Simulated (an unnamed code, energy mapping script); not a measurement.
# MnO (Manganosite): J from the energies of magnetic orders

How strongly do the moments of MnO (Manganosite) couple under PBE+U (4 eV)? The plan is to run several orders and fit a Heisenberg model.

Method: PBE with U = 4 eV on Mn d, ortho-atomic projectors; plane waves, U on orthogonalised atomic orbitals unless named otherwise, collinear spin, no spin–orbit coupling, in the unnamed code.

**What experiment says.**

For MnO, rock salt (powder), “Magnetic structure determination from the magnetic pair distribution function (mPDF): ground state of MnO” (2014, arxiv:1410.6377) quotes earlier work: ordering temperature (Neel temperature) 118 K [literature value from earlier neutron diffraction studies, not measured on this sample].

**1. Starting point**

The structure is cubic, space group Fm-3m (No. 225). The conventional cell has a = 4.446 Å, b = 4.446 Å, c = 4.446 Å, α = 90.00°, β = 90.00°, γ = 90.00°. Mn has 6 O at 2.22 Å nearest. Nearest to O lie 6 Mn at 2.22 Å. Farther neighbours and most contacts between anions are not listed.

A Hubbard U penalises fractional filling of the shell. It raises the cost of virtual hops to the neighbours, so couplings that rest on such hops usually weaken.

**2. Probe run**

One run in the crystal's own cell, under PBE with U = 3.6 eV on Mn d, ortho-atomic projectors, shows which elements keep a moment. Transition or f elements with 0.3 μB or more enter the spin model; moments induced on other atoms do not.

input.yaml reads:

```yaml
crystal:
  lattice:
    - [0.0, 2.223, 2.223]
    - [2.223, 0.0, 2.223]
    - [2.223, 2.223, 0.0]
  atoms:
    - { symbol: Mn, position: [0.0, 0.0, 0.0], spin: 4.5 }
    - { symbol: O, position: [0.5, 0.5, 0.5] }
magnetization:
  spin_polarized: true
kpoints:
  mp_grid: { grid: [10, 10, 10] }
hamiltonian:
  xc: pbe
  hubbard:
    sites: [{ species: Mn, l: d, u_eff: 3.6 }]
    projectors: ortho-atomic
scf:
  occupations: { method: fermi_dirac, width: 0.05 }
output:
  eigenvalues: true
```

Command:

```bash
$ dft run input.yaml --threads 4 --pin off --max-ram 8192MiB --backend cpu --events-out ev --progress --plain --runs-dir out
```

Numbers of over 12 decimals in the logs are rounded to 6 here.

The program printed:

```text
Engine: dft, aarch64-unknown-linux-gnu
Pseudopotentials: kind: paw
Pseudopotential: Mn, paw, valence charge 15, recommended cutoff 420 eV (normal), Mn.paw
Pseudopotential: O, paw, valence charge 6, recommended cutoff 420 eV (normal), O.paw
Functional definition: PBE
  parameter kappa = 0.804
  parameter beta = 0.066725
  exchange = pbe_x(kappa = kappa, mu = beta*pi^2/3)
  correlation = pbe_c(beta = beta)
Crystal: 2 atoms, lattice volume = 21.971 Å³
Basis set: ecut = 420 eV, 411 PW (Γ)
Bands: 17, of which v1, the nominal top of the filled ones, is band 11 counted from 1 (10 counted from 0)
Symmetry: 48 space group operations
Space group: Fm-3m (ITA 225), of the structure as read, at distance tolerance 2.8e-5 Å
Magnetic group: BNS 225.116 (UNI 1618), of the structure as read, at distance tolerance 2.8e-5 Å
k-points: 47 of 1000
Non-local potential: Mn, projectors of the file, l = 0: 3, l = 1: 2, l = 2: 3, l = 3: 1
Non-local potential: O, projectors of the file, l = 0: 2, l = 1: 2, l = 2: 1
PAW form: soft (Blöchl's): semilocal exchange-correlation on the pseudo side does not see the compensation charge
PAW one-centre angular grid: Mn, 590 points (default); XC on 64 Gauss nodes
PAW one-centre angular grid: O, 110 points (default); XC on 64 Gauss nodes
Initial density: superposition of atomic densities (chi_scale 0.1, normalization cell, long waves kept (reshape's long-wave potential 0.00 eV rms))
Starting moments: Σ|m| = 4.5 μB on 1 of 2 sites
Initial wavefunctions: pseudopotential atomic-orbital guess
Functional: x = pbe(κ = 0.804, μ = 0.219515), c = pbe(β = 0.066725)
SCF iter   1: F=—  HF=-4466.386144 eV  |F-HF|=—  |Δ(HF+E_count)|=         —  Δρ=1.11e-1 (↑1.11e-1 ↓8.51e-2)  dr2=6.10e0  dr2_m=2.66e-1  M=4.889 μB ∫|m|=4.889 μB  β_m=1.00  ethr=3.10e-3  ⟨swp⟩=3.6  Hψ=6498  notcnv=0
preconditioner: auto → none  [metal: Δε(μ)=0.067 eV  Ē_g=13.716 eV  σ=0.050 eV  W_gap=0.30  n_scr=8 (ndim 8)  ℏωp=28.6 eV  f_vac=0.000  D(μ)=0.72/eV (n_scr^D=0)  sad-step TF]
SCF iter   2: F=—  HF=-4465.570529 eV  |F-HF|=—  |Δ(HF+E_count)|=   8.16e-1  Δρ=5.71e-2 (↑5.71e-2 ↓1.92e-2)  dr2=9.96e-1  dr2_m=1.11e-1  M=5.000 μB ∫|m|=5.000 μB  β_m=1.00  ethr=3.10e-3  ⟨swp⟩=2.8  Hψ=3793  notcnv=0  defer=133
SCF iter   3: F=—  HF=-4465.397104 eV  |F-HF|=—  |Δ(HF+E_count)|=   1.73e-1  Δρ=1.65e-2 (↑1.65e-2 ↓1.09e-2)  dr2=1.36e-1  dr2_m=5.53e-3  M=5.000 μB ∫|m|=5.000 μB  β_m=1.00  ethr=3.10e-3  ⟨swp⟩=3.0  Hψ=3126  notcnv=0  defer=132
SCF iter   4: F=—  HF=-4465.459376 eV  |F-HF|=—  |Δ(HF+E_count)|=   6.23e-2  Δρ=9.09e-3 (↑9.09e-3 ↓4.77e-3)  dr2=1.34e-2  dr2_m=2.23e-3  M=5.000 μB ∫|m|=5.000 μB  β_m=1.00  ethr=6.46e-4  ⟨swp⟩=2.5  Hψ=2448  notcnv=0  defer=132
[...]
SCF iter   8: F=—  HF=-4465.538726 eV  |F-HF|=—  |Δ(HF+E_count)|=   1.28e-3  Δρ=1.37e-4 (↑1.37e-4 ↓1.36e-4)  dr2=3.28e-7  dr2_m=3.50e-6  M=5.000 μB ∫|m|=5.000 μB  β_m=0.55  ethr=8.34e-7  ⟨swp⟩=2.1  Hψ=2865  notcnv=0  defer=132
SCF iter   9: F=—  HF=-4465.538728 eV  |F-HF|=—  |Δ(HF+E_count)|=   1.63e-6  Δρ=8.30e-5 (↑7.16e-5 ↓8.30e-5)  dr2=1.99e-7  dr2_m=1.11e-6  M=5.000 μB ∫|m|=5.000 μB  β_m=0.77  ethr=4.76e-10  ⟨swp⟩=5.8  Hψ=6666  notcnv=0
iter 10 met the thresholds in force, and the SCF goes on: an eigenvalue changes by 1.24 meV, over its tolerance of 0.50 meV (output.eigenvalues, Limitations)
SCF iter  10: F=-4465.538729 eV  HF=-4465.538729 eV  |F-HF|=5.57e-8  |Δ(HF+E_count)|=   7.48e-7  Δρ=1.86e-5 (↑1.86e-5 ↓1.37e-5)  dr2=6.22e-8  dr2_m=2.62e-8  M=5.000 μB ∫|m|=5.000 μB  β_m=0.72  ethr=4.76e-10  ⟨swp⟩=1.5  Hψ=4915  notcnv=0
SCF iter  11: F=-4465.538729 eV  HF=-4465.538729 eV  |F-HF|=1.47e-9  |Δ(HF+E_count)|=   1.58e-8  Δρ=7.37e-6 (↑7.37e-6 ↓3.55e-6)  dr2=3.62e-9  dr2_m=5.58e-9  M=5.000 μB ∫|m|=5.000 μB  ethr=2.96e-10  ⟨swp⟩=1.4  Hψ=4922  notcnv=0
SCF 1 converged in 11 iterations: F = -4465.538729 eV  dr2 = 3.62e-9
[...]
SCF converged after 11 iterations
an eigenvalue changed by more than its tolerance at an iteration that met the thresholds in force, so the SCF went on 1 time: the last check found none over its tolerance
Magnetization: 5.0000 μB (13.0000 up, 8.0000 down)
Absolute magnetization: 5.0000 μB (∫|ρ↑−ρ↓|, with the PAW one-centre terms)
Spin contamination: 0.0050 ħ² per cell (⟨S²⟩ above its minimum at these occupations)
Per-site moments (μB) at R_I (Å): [(4.272180, 0.9169875), (0.186267, 0.9169875)]
Free energy (F): -4465.538729 eV
Harris-Foulkes:  -4465.538729 eV  (|F-HF|=1.47e-9)
Internal energy: -4465.538480 eV  (E = F + TS)
E sigma→0 (E₀):  -4465.538604 eV
Entropy (-TS):   -0.000248 eV (-0.124 meV/atom)
Fermi energy:    13.033009 eV
--- Per-component energies (eV) ---
  E_band       = -255.645725
  E_kinetic    = 473.883648
  E_local      = -2231.881752  (includes V_loc(G=0)·N_el)
  E_nonlocal   = 303.694095
  E_hartree    = 894.780531
  E_xc         = -184.678939
  E_vxc        = -235.920755  (∫ρ·V_xc dr)
  E_hubbard    = 0.518572  (on-site DFT+U / exact-exchange correction)
  E_vhub       = -8.472111  (the Hubbard potential's part of the band-sum identity)
  E_paw        = -1466.364531  (= ΣΔE_a)
  E_vpaw       = -346.515770  (= ΣTr[D̂ρ^β])
  E_aug_tail   = 0.002414  (compensation charges beyond the density's cutoff)
  E_ewald      = -2255.492519
  E_smearing   = -0.000248  (= −TS)
  E_closure    = 0.000000  (closes the sum)
  Σ components = -4465.538729   (vs F -4465.538729, Δ=0.00e0)
--- Band table (eV; the first three rows and the last of 94) ---
  k-point 0 ↑: bands = [... 7 lower, 8.1892, 8.7259, 8.7259, 10.0072, 10.0072, 10.0072, 12.9068, 27.2675, ... 2 higher]
  k-point 1 ↑: bands = [... 7 lower, 8.0843, 8.4276, 8.4276, 9.6282, 10.5325, 10.5325, 13.6517, 26.1499, ... 2 higher]
  k-point 2 ↑: bands = [... 7 lower, 7.4504, 8.5444, 8.5444, 9.4572, 11.3802, 11.3802, 14.9899, 24.1853, ... 2 higher]
  k-point 46 ↓: bands = [... 7 lower, 8.6249, 15.7403, 16.7373, 16.9575, 17.5356, 17.5838, 22.1218, 22.8750, ... 2 higher]
Occupation matrices written to <dir>
```

Run time: 1.2 s. Hardware: 4 threads of Arm Neoverse V1, shared host; peak memory 0.3 GiB; 3.8 s of CPU time.

In the SCF lines HF is the Harris–Foulkes energy and dr2 the Hartree energy of the density residual, in eV; the loop may stop once dr2 is under the threshold and the program's other checks hold. Hψ counts applications of the Hamiltonian.

Spin moment in the sphere by atom:

| atom | spin moment in the sphere (μB) |
| --- | --- |
| Mn1 | 4.27 |
| O2 | 0.19 |

The run ends ferromagnetic; Mn carries the moments.

**3. A run to fix the orbital filling**

A corrected shell can settle in several orbital fillings. One parallel run, with an occupation width a fifth wider than the orders use, therefore is to supply the occupation matrices. All orders start from them.

input.yaml, the sections that differ from step 2:

```yaml
kpoints:
  mp_grid: { grid: [14, 14, 14] }
hamiltonian:
  xc: pbe
  hubbard:
    sites: [{ species: Mn, l: d, u_eff: 4.0 }]
    projectors: ortho-atomic
scf:
  occupations: { method: fermi_dirac, width: 0.06 }
# crystal, magnetization, output: as in step 2
```

The program printed:

```text
[...]
Crystal: 2 atoms, lattice volume = 21.971 Å³
Basis set: ecut = 420 eV, 411 PW (Γ)
Bands: 17, of which v1, the nominal top of the filled ones, is band 11 counted from 1 (10 counted from 0)
Symmetry: 48 space group operations
[...]
k-points: 104 of 2744
[...]
Starting moments: Σ|m| = 4.5 μB on 1 of 2 sites
[...]
SCF iter   1: F=—  HF=-4466.268214 eV  |F-HF|=—  |Δ(HF+E_count)|=         —  Δρ=1.11e-1 (↑1.11e-1 ↓7.93e-2)  dr2=5.54e0  dr2_m=3.12e-1  M=4.942 μB ∫|m|=4.942 μB  β_m=1.00  ethr=3.10e-3  ⟨swp⟩=3.5  Hψ=14341  notcnv=0
[...]
SCF iter  11: F=-4465.481903 eV  HF=-4465.481903 eV  |F-HF|=3.83e-9  |Δ(HF+E_count)|=   1.53e-9  Δρ=9.49e-6 (↑8.56e-6 ↓9.49e-6)  dr2=2.26e-9  dr2_m=1.56e-8  M=5.000 μB ∫|m|=5.000 μB  ethr=4.76e-10  ⟨swp⟩=1.5  Hψ=11243  notcnv=0
SCF 1 converged in 11 iterations: F = -4465.481903 eV  dr2 = 2.26e-9
[...]
SCF converged after 11 iterations
Magnetization: 5.0000 μB (13.0000 up, 8.0000 down)
Absolute magnetization: 5.0000 μB (∫|ρ↑−ρ↓|, with the PAW one-centre terms)
[...]
Per-site moments (μB) at R_I (Å): [(4.279939, 0.9169875), (0.177587, 0.9169875)]
Free energy (F): -4465.481903 eV
[...]
Internal energy: -4465.481751 eV  (E = F + TS)
E sigma→0 (E₀):  -4465.481827 eV
Entropy (-TS):   -0.000153 eV (-0.076 meV/atom)
Fermi energy:    13.051432 eV
[...]
--- Band table (eV; the first three rows and the last of 208) ---
  k-point 0 ↑: bands = [... 7 lower, 7.9712, 8.5066, 8.5066, 10.0360, 10.0360, 10.0360, 12.9132, 27.2679, ... 2 higher]
  k-point 1 ↑: bands = [... 7 lower, 7.9582, 8.3105, 8.3105, 9.7771, 10.3079, 10.3079, 13.3332, 26.6360, ... 2 higher]
  k-point 2 ↑: bands = [... 7 lower, 7.6696, 8.2280, 8.2280, 9.4436, 10.8585, 10.8585, 14.2236, 25.3212, ... 2 higher]
  k-point 103 ↓: bands = [... 7 lower, 8.6216, 16.0617, 16.7823, 17.1125, 17.7148, 17.7499, 22.2716, 22.9750, ... 2 higher]
Occupation matrices written to <dir>
```

Elapsed: 1.9 s, on 4 threads; peak memory 0.34 GiB.

Read from the output:

| Item | Value |
| --- | --- |
| final state | ferromagnetic |
| electrons in the corrected shells | 5.275 e |
| largest moment | 4.28 μB |

**4. Run 1 (parallel; cell A, 4 atoms)**

The parallel order is the zero of energy for this cell and mesh.

input.yaml reads:

```yaml
crystal:
  lattice:
    - [0.0, -2.223, -2.223]
    - [0.0, 2.223, -2.223]
    - [4.446, 0.0, 0.0]
  atoms:
    - { symbol: Mn, position: [0.5, 0.5, 0.5], spin: 4.5 }
    - { symbol: Mn, position: [0.0, 0.0, 0.0], spin: 4.5 }
    - { symbol: O, position: [0.5, 0.5, 0.0] }
    - { symbol: O, position: [0.0, 0.0, 0.5] }
magnetization:
  spin_polarized: true
kpoints:
  mp_grid: { grid: [11, 11, 8] }
hamiltonian:
  xc: pbe
  hubbard:
    sites:
      - { species: Mn, l: d, u_eff: 4.0 }
      - { site: 0, l: d, u_eff: 4.0, starting_ns: [{ spin: up, occupation_matrix: mn1_major }, { spin: down, occupation_matrix: mn1_minor }] }
      - { site: 1, l: d, u_eff: 4.0, starting_ns: [{ spin: up, occupation_matrix: mn1_major }, { spin: down, occupation_matrix: mn1_minor }] }
    projectors: ortho-atomic
    occupation_matrices:
      mn1_major:
        matrix:
          - [0.995, 0.0, 0.0, 0.0, 0.0]
          - [0.0, 0.999, 0.0, 0.0, 0.0]
          - [0.0, 0.0, 0.999, 0.0, 0.0]
          - [0.0, 0.0, 0.0, 0.995, 0.0]
          - [0.0, 0.0, 0.0, 0.0, 0.999]
      mn1_minor:
        matrix:
          - [0.097, 0.0, 0.0, 0.0, 0.0]
          - [0.0, 0.032, 0.0, 0.0, 0.0]
          - [0.0, 0.0, 0.032, 0.0, 0.0]
          - [0.0, 0.0, 0.0, 0.097, 0.0]
          - [0.0, 0.0, 0.0, 0.0, 0.032]
scf:
  occupations: { method: fermi_dirac, width: 0.05 }
output:
  eigenvalues: true
  write_density: true
  write_potential: true
  elf: true
  volumetric_format: npy
```

The program printed:

```text
[...]
Crystal: 4 atoms, lattice volume = 43.942 Å³
Basis set: ecut = 420 eV, 855 PW (Γ)
Bands: 31, of which v1, the nominal top of the filled ones, is band 21 counted from 1 (20 counted from 0)
Symmetry: 32 space group operations
[...]
k-points: 105 of 968
[...]
Starting moments: Σ|m| = 9 μB on 2 of 4 sites
[...]
SCF iter   1: F=—  HF=-8932.646652 eV  |F-HF|=—  |Δ(HF+E_count)|=         —  Δρ=1.11e-1 (↑1.11e-1 ↓8.08e-2)  dr2=1.12e1  dr2_m=6.44e-1  M=9.928 μB ∫|m|=9.928 μB  β_m=1.00  ethr=3.10e-3  ⟨swp⟩=4.5  Hψ=21856  notcnv=0
[...]
spin=Collinear: Kerker preconditioning applied to the charge; magnetization (m = ρ↑ − ρ↓) channel mixes plain (no charge-response kernel on spin).
SCF iter   2: F=—  HF=-8931.027323 eV  |F-HF|=—  |Δ(HF+E_count)|=    1.62e0  Δρ=5.48e-2 (↑5.48e-2 ↓2.09e-2)  dr2=2.04e0  dr2_m=1.66e-1  M=10.000 μB ∫|m|=10.000 μB  β_m=1.00  ethr=3.10e-3  ⟨swp⟩=3.0  Hψ=14315  notcnv=0  defer=511
[...]
SCF iter  11: F=-8930.964379 eV  HF=-8930.964379 eV  |F-HF|=1.83e-9  |Δ(HF+E_count)|=   6.95e-8  Δρ=9.88e-6 (↑9.57e-6 ↓9.88e-6)  dr2=1.20e-8  dr2_m=3.32e-8  M=10.000 μB ∫|m|=10.000 μB  ethr=2.38e-10  ⟨swp⟩=2.0  Hψ=20475  notcnv=0
SCF 1 converged in 11 iterations: F = -8930.964379 eV  dr2 = 1.20e-8
[...]
SCF converged after 11 iterations
Magnetization: 10.0000 μB (26.0000 up, 16.0000 down)
Absolute magnetization: 10.0000 μB (∫|ρ↑−ρ↓|, with the PAW one-centre terms)
[...]
Per-site moments (μB) at R_I (Å): [(4.279980, 0.9169875), (4.279980, 0.9169875), (0.177495, 0.9169875), (0.177495, 0.9169875)]
Free energy (F): -8930.964379 eV
[...]
Internal energy: -8930.964094 eV  (E = F + TS)
E sigma→0 (E₀):  -8930.964237 eV
Entropy (-TS):   -0.000285 eV (-0.071 meV/atom)
Fermi energy:    12.991421 eV
[...]
--- Specified on-site occupations, and those of the state reported ---
  electrons in the specified blocks: 10.5540 specified, 10.5494 found
  site 0 (l=d) ↓: largest change of an orbital's occupation 0.0005; electrons 0.2900 specified, 0.2880 found; spectral distance 0.0009
[...]
site 1 (l=d) ↑: largest change of an orbital's occupation 0.0001; electrons 4.9870 specified, 4.9867 found; spectral distance 0.0002
[...]
--- Band table (eV; the first three rows and the last of 210) ---
  k-point 0 ↑: bands = [... 17 lower, 8.9239, 8.9395, 8.9395, 9.1151, 9.1151, 9.5254, 10.0359, 10.0361, ... 6 higher]
  k-point 1 ↑: bands = [... 17 lower, 8.6247, 8.6247, 8.9076, 9.4470, 9.4470, 9.7068, 10.0847, 10.0847, ... 6 higher]
  k-point 2 ↑: bands = [... 17 lower, 8.2957, 8.5662, 8.8613, 9.8162, 9.8162, 10.0605, 10.1917, 10.1917, ... 6 higher]
  k-point 104 ↓: bands = [... 17 lower, 16.4514, 16.4603, 16.4603, 17.1490, 17.1490, 17.6908, 17.6908, 17.8117, ... 6 higher]
Occupation matrices written to <dir>
```

It took 5.9 s on 4 threads; peak memory 0.51 GiB; 22 s of CPU time.

Spin moment in the sphere by atom:

| atom | spin moment in the sphere (μB) |
| --- | --- |
| Mn1 | 4.28 |
| Mn2 | 4.28 |
| O3 | 0.18 |
| O4 | 0.18 |

The run ends ferromagnetic.

Spin density in the ac plane of the conventional cell at fractional y = 0.000, with atoms of Mn and O within 0.2 Å of it.

Ten even steps from '0' (0.0 e/Å³) to '9' (8.3 e/Å³), each cell a mean:
```
73000000000015
21000000000001
00000000000000
00000000000000
00000000000000
00000134200000
00000279400000
00000157300000
00000012100000
00000000000000
00000000000000
00000000000000
42000000000013
94000000000027
```
Columns run along a (4.4 Å), rows up along c (4.4 Å), edges of the conventional cell, whose origin can differ from the input's. Atoms in or near the plane, at fractional coordinates: Mn at (0.50, 0.50), Mn at (0.00, 0.00), O at (0.00, 0.50), O at (0.50, 0.00).

ELF in the ac plane of the conventional cell at fractional y = 0.000, with atoms of Mn and O within 0.2 Å of it. It is the smooth field of the valence electrons, not physical close to the nuclei.

Ten even steps from '0' (0.09) to '9' (0.87), each cell a mean:
```
97305976882158
64104888861025
10001455520001
22100000000012
87410133200268
88720478620588
38821699830586
68821589730587
88610256410488
55200011000145
00000122210000
32002688741013
86204888972047
98305964882169
```
Columns run along a (4.4 Å), rows up along c (4.4 Å), edges of the conventional cell, whose origin can differ from the input's. Atoms in or near the plane, at fractional coordinates: Mn at (0.50, 0.50), Mn at (0.00, 0.00), O at (0.00, 0.50), O at (0.50, 0.00).

(Part 1 of 3 ends here.)

[Logs and program files are shortened in this print: banners, set-up blocks, solver, clock and traceback lines can be left out without a mark of their own.]

[Logs are printed without paths, hosts, clocks, repeated set-up lines and the standing remarks that a program may print on its own settings, such as how far it seeks lower states.]

[Hosts, paths, dates, database ids (printed as entryN), source tags and the programs' standing remarks are cut or masked in the printed files.]

[Where a cell is said to come from a database of computed structures, the database is the Materials Project.]
